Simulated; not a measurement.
# Charge state 0 of V_F in KF (Fm-3m), part 2 of 3

Aim: the structure, spin and electronic states of V_F in KF (Fm-3m) with charge 0. The model is a cell of 54 host atoms with 1 F taken out.

Plane-wave PAW DFT, PBEsol and HSE06; relaxation and single points of a defect supercell.

So far: Set-up; Geometry, PBEsol.

## (3) Relaxation, HSE06

Level of this step: plane-wave PAW DFT, HSE06; relaxation of all atoms of a supercell; PAW set soft_1.

A change of functional changes the forces, most of all where a carrier localises, so the structure is relaxed again under HSE06.

The sampling is now the zone centre alone.

File q0_M1.hrelax/input.yaml:

```yaml
crystal:
  checkpoint: "../q0_M1.relax.run"
  host: checkpoint
basis:
  ecutwfc: 420
  xc_grid: 2
hamiltonian:
  xc: hse06
  pseudopotentials: { kind: paw, paw: { folder: soft_1 } }
kpoints:
  mp_grid: { grid: [1, 1, 1] }
magnetization:
  spin_polarized: true
  initial_magnetization: 1
  spin_locking: { lock_magnetization: hard }
scf:
  occupations: { method: fixed }
  max_iter: 60
output:
  forces: true
  charged_corrections:
    epsilon: 2.02
    static_epsilon: 6.21
    defect_position: [0.5, 0.5, 0.5]
relax:
  f_tol: 0.03
  max_steps: 40
  escape_saddle: false
checkpoint:
  read: "../q0_M1.relax.run"
  write: "../q0_M1.hrelax.run"
  compress: false
  write_wavefunctions: true
  write_every: 100000
```

Started as:

```
dft run input.yaml --threads 4 --pin off --max-ram 14131MiB --backend cpu --events-out ev --progress --plain --runs-dir out
```

Numbers of over 12 decimals in the logs are rounded to 6 here.

The log of the run:

```text
[...]
Warning: checkpoint.read: hamiltonian.xc differs: saved pbesol, current hse06; the SCF iterates under this deck's functional from the saved state
crystal.checkpoint: the structure is that of <dir>, a `relax` run, at its step 4: its result, under pbesol at a charge of 0 e; 53 atoms read, 0 with a starting moment; this deck's functional is hse06; crystal.structure_sha256 for this input is
exact exchange: scf.exx.singularity resolves to wigner_seitz, which cuts the screened interaction at the faces of the exchange supercell's Wigner-Seitz cell, so that each pair interacts once, at the shortest of its separations (the periodic images that this [...]
[...]
davidson cushion auto → on  (no smearing: the cushion is to keep the highest requested band from converging to the state above it; pin scf.eigensolver.cushion to override)
Crystal: 53 atoms, lattice volume = 1009.949 Å³
Basis set: ecut = 420 eV, 19795 PW (Γ), exchange–correlation on 160×160×160 points (8 copies of the dense FFT grid, shifted against one another)
Bands: 266, of which v1, the nominal top of the filled ones, is band 213 counted from 1 (212 counted from 0)
Symmetry: 1 space group operations
[...]
k-points: 1
[...]
Starting moments: Σ|m| = 1 μB on 53 of 53 sites; this step starts from the density that it was given
[...]
SCF iter   9: F=-62605.531358 eV  HF=-62605.531358 eV  |F-HF|=3.97e-9  |Δ(HF+E_count)|=   2.57e-8  Δρ=7.78e-7 (↑7.78e-7 ↓6.23e-7)  dr2=7.01e-9  dr2_m=5.39e-10  M=1.000 μB ∫|m|=1.007 μB  ethr=2.66e-11  ⟨swp⟩=5.5  Hψ=1491  notcnv=0  defer=2
SCF 1 converged in 9 iterations: F = -62605.531358 eV  dr2 = 7.01e-9
[...]
Exchange kernel: α = 0.2500, screened, ω = 0.2079 Å⁻¹, Wigner–Seitz truncation, v(0) = 920.7640 eV·Å³, q-mesh 1×1×1, nearest image of the exchange supercell L = 11.26 Å, pair-density grid 45×45×45, without the augmentation charges, whose exchange is taken in [...]
Frozen-core exchange: fock
[...]
SCF iter   1: F=—  HF=-62624.621225 eV  |F-HF|=—  |Δ(HF+E_count)|=         —  Δρ=3.64e-3 (↑3.63e-3 ↓3.64e-3)  dr2=6.38e-1  dr2_m=2.13e-4  M=1.000 μB ∫|m|=1.014 μB  β_m=0.30  ethr=7.33e-5  ⟨swp⟩=5.0  Hψ=2899  notcnv=0
eigensolver tolerance schedule calibrated: the retry pair's looser diagonalisation under-reported the residual by θ = 0.50 (0.16/decade); [...]
SCF iter   2: F=—  HF=-62624.543303 eV  |F-HF|=—  |Δ(HF+E_count)|=   7.79e-2  Δρ=1.97e-3 (↑1.97e-3 ↓1.95e-3)  dr2=1.61e-1  dr2_m=2.15e-4  M=1.000 μB ∫|m|=1.011 μB  β_m=0.41  ethr=5.81e-5  ⟨swp⟩=3.0  Hψ=1375  notcnv=0
[...]
SCF iter   7: F=-62624.500436 eV  HF=-62624.500446 eV  |F-HF|=9.84e-6  |Δ(HF+E_count)|=   4.63e-5  Δρ=1.89e-5 (↑1.89e-5 ↓1.79e-5)  dr2=1.18e-5  dr2_m=1.40e-8  M=1.000 μB ∫|m|=1.009 μB  ethr=2.22e-8  ⟨swp⟩=5.0  Hψ=1608  notcnv=0
SCF 2 stopped early in 7 iterations: F = -62624.500436 eV  dr2 = 1.18e-5
  Residual-converged pass: ⟨swp⟩=3.0  Hψ=1472  notcnv=0  max |occ|·‖R‖ = 5.4e-6 eV (tolerance 6.7e-6 eV)  dr2=1.17e-5  dr2_m=1.45e-8  dr2_onsite=4.46e-7  max |Δocc| = 0.0e0
hybrid outer 1: dexx = +1.073e-1 eV, tail = 1.63e-4 eV
SCF iter   1: F=—  HF=-62624.501663 eV  |F-HF|=—  |Δ(HF+E_count)|=         —  Δρ=1.93e-5 (↑1.93e-5 ↓1.92e-5)  dr2=5.59e-6  dr2_m=1.26e-9  M=1.000 μB ∫|m|=1.009 μB  β_m=0.30  ethr=1.92e-7  ⟨swp⟩=3.0  Hψ=1331  notcnv=0
[...]
SCF iter   5: F=-62624.501665 eV  HF=-62624.501665 eV  |F-HF|=5.70e-8  |Δ(HF+E_count)|=   5.41e-8  Δρ=1.56e-6 (↑1.56e-6 ↓1.55e-6)  dr2=6.52e-8  dr2_m=7.45e-12  M=1.000 μB ∫|m|=1.009 μB  ethr=5.73e-11  ⟨swp⟩=5.0  Hψ=1195  notcnv=0  defer=1
SCF 3 converged in 5 iterations: F = -62624.501665 eV  dr2 = 6.52e-8
[...]
hybrid outer 2: dexx = +1.938e-6 eV, tail = 1.79e-7 eV, Δε = 1.09e-3 eV (about 3.90e-5 eV left of the loop's levels), ΔF = 5.98e-4 eV/Å (tail 2.71e-4)
this state was not tested for a lower state beside it, because the functional holds exact exchange (a hybrid, or Hartree-Fock), whose exchange loop this test does not read (fock_operator); [...]
relax step   1: F+E_penalty+E_count = -62624.50166531 eV  Δ(F+E_penalty+E_count) = +0.000e0 eV  max|allowed force component| = 5.372e-2 eV/Å  Δτ_max = 0.0000 Å  (21 SCF iters, accepted)
[...]
relax step   2: F+E_penalty+E_count = -62624.49580078 eV  Δ(F+E_penalty+E_count) = +5.865e-3 eV  max|allowed force component| = 9.415e-2 eV/Å  Δτ_max = 0.0427 Å  (12 SCF iters, rejected (line search))
[...]
relax step   3: F+E_penalty+E_count = -62624.50411376 eV  Δ(F+E_penalty+E_count) = -2.448e-3 eV  max|allowed force component| = 1.701e-3 eV/Å  Δτ_max = 0.0152 Å  (9 SCF iters, accepted)
hybrid SCF converged: 2 outer / 9 inner (+0 warm-up), last move |dexx| = 2.13e-6 eV, tail = 4.89e-8 eV
Magnetization: 1.0000 μB (213.0000 up, 212.0000 down)
Absolute magnetization: 1.0114 μB (∫|ρ↑−ρ↓|, with the PAW one-centre terms)
[...]
Per-site moments (μB) at R_I (Å): [(0.000440222, 1.086529), (0.000205501, 1.093976), (0.000355229, 1.092066), [... 50 left out ...]
Free energy (F): -62624.504114 eV
[...]
Internal energy: -62624.504114 eV  (E = F + TS)
E sigma→0 (E₀):  -62624.504114 eV
Fermi energy:    6.357985 (↑ 6.357985, ↓ -0.071494) eV
[...]
--- Forces (eV/Å), atoms counted from 1 ---
  atom   1  K      0.00011268     0.00025014     0.00013724
  atom   2  F      0.00002518     0.00010223     0.00031337
  [... 19 atoms left out ...]
  atom  22  F      0.00005568    -0.00038137    -0.00064350
  [... 1 atom left out ...]
  atom  24  F      0.00040718    -0.00023839     0.00015705
  [... 3 atoms left out ...]
  atom  28  K      0.00009531    -0.00001124     0.00032308
  [... 3 atoms left out ...]
  atom  32  K      0.00012166     0.00010777     0.00017886
  [... 1 atom left out ...]
  atom  34  K     -0.00017007     0.00013496    -0.00039276
  [... 4 atoms left out ...]
  atom  39  F     -0.00025553     0.00026806     0.00016172
  [... 3 atoms left out ...]
  atom  43  F      0.00056627    -0.00031739    -0.00075415
  atom  44  K      0.00014983    -0.00008344    -0.00026016
  [... 1 atom left out ...]
  atom  46  K     -0.00008313    -0.00023502     0.00033908
  [... 3 atoms left out ...]
  atom  50  K     -0.00003108    -0.00006746     0.00022307
  [... 3 atoms left out ...]
  max |Σ_I F_I| component: 2.18e-3 eV/Å
--- Band table (eV) ---
[...]
guard bands above this table: 25 of the run's 266 bands. The solve was not asked for them (output.publish_guard_bands: true or output.eigenvalues: true publishes all)
--- Relaxed structure (3 steps of the walk, 2 accepted, 0 SCFs on fresh bases) ---
  F+E_penalty+E_count = -62624.50411376 eV   max|allowed force component| = 1.701e-3 eV/Å
  atoms:
    - { symbol: K, position: [-9.073522714879613e-5, 0.000449, -0.000101] }
    - { symbol: F, position: [0.166434, 0.166968, 0.166422] }
    [... 19 atoms left out ...]
    - { symbol: F, position: [0.499903, 0.166222, 0.499914] }
    [... 1 atom left out ...]
    - { symbol: F, position: [0.499912, 0.166218, 0.834136] }
    [... 3 atoms left out ...]
    - { symbol: K, position: [0.327910, 0.328456, 0.671904] }
    [... 3 atoms left out ...]
    - { symbol: K, position: [0.327947, 0.672443, 0.327890] }
    [... 1 atom left out ...]
    - { symbol: K, position: [0.327927, 0.672458, 0.671886] }
    [... 4 atoms left out ...]
    - { symbol: F, position: [0.834130, 0.166201, 0.499913] }
    [... 3 atoms left out ...]
    - { symbol: F, position: [0.834139, 0.500436, 0.165666] }
    - { symbol: K, position: [0.671916, 0.328445, 0.327913] }
    [... 1 atom left out ...]
    - { symbol: K, position: [0.671904, 0.328431, 0.671908] }
    [... 3 atoms left out ...]
    - { symbol: K, position: [0.671906, 0.672437, 0.327911] }
    [... 3 atoms left out ...]
```

Elapsed: 10 min, on 4 threads of Arm Neoverse V1, shared host; peak memory 2.8 GiB.

The steps of the relaxation:

| step | energy less that of the first step (eV) | largest force component (eV/Å) |
| --- | --- | --- |
| 1 | 0.0000 | 0.0537 |
| 2 | 0.0059 | 0.0941 |
| 3 | -0.0024 | 0.0017 |

Relaxation step 2 was tried and not accepted.

The atoms that moved most (Å):

| atom | dx | dy | dz | length |
| --- | --- | --- | --- | --- |
| K34 | -0.015 | 0.000 | 0.001 | 0.015 |
| K44 | 0.015 | -0.003 | 0.001 | 0.015 |
| K50 | 0.000 | -0.001 | -0.015 | 0.015 |
| K28 | 0.000 | -0.001 | 0.014 | 0.014 |
| K32 | 0.001 | 0.014 | 0.001 | 0.014 |
| K46 | 0.002 | -0.013 | 0.002 | 0.014 |
| F41 | 0.000 | -0.004 | -0.005 | 0.006 |
| F18 | -0.004 | -0.002 | 0.003 | 0.005 |

The largest force component ends at 0.0017 eV/Å, within the tolerance of 0.03 eV/Å. The energy fell by 0.00 eV.

Neighbours of the ideal centre at the end:

| atom | distance (Å) |
| --- | --- |
| K28 | 2.736 |
| K44 | 2.736 |
| K46 | 2.738 |
| K32 | 2.741 |
| K50 | 2.742 |
| K34 | 2.742 |
| F22 | 3.760 |
| F24 | 3.761 |
| F39 | 3.761 |
| F10 | 3.763 |
| F26 | 3.763 |
| F43 | 3.764 |
| F12 | 3.764 |
| F29 | 3.765 |
| F45 | 3.765 |
| F16 | 3.767 |

(Part 2 of 3 ends here.)

[Logs are printed without paths, hosts, clocks, repeated set-up lines and the standing remarks that a program may print on its own settings, such as how far it seeks lower states.]

[Hosts, paths, dates, database ids (printed as entryN), source tags and the programs' standing remarks are cut or masked in the printed files.]

[A defect's name tells the site on which it was built; relaxed atoms can leave that site.]

[For some hosts the program warned that the k-mesh of the response run may be too coarse for force constants and the static dielectric constant; such warnings are not shown here.]
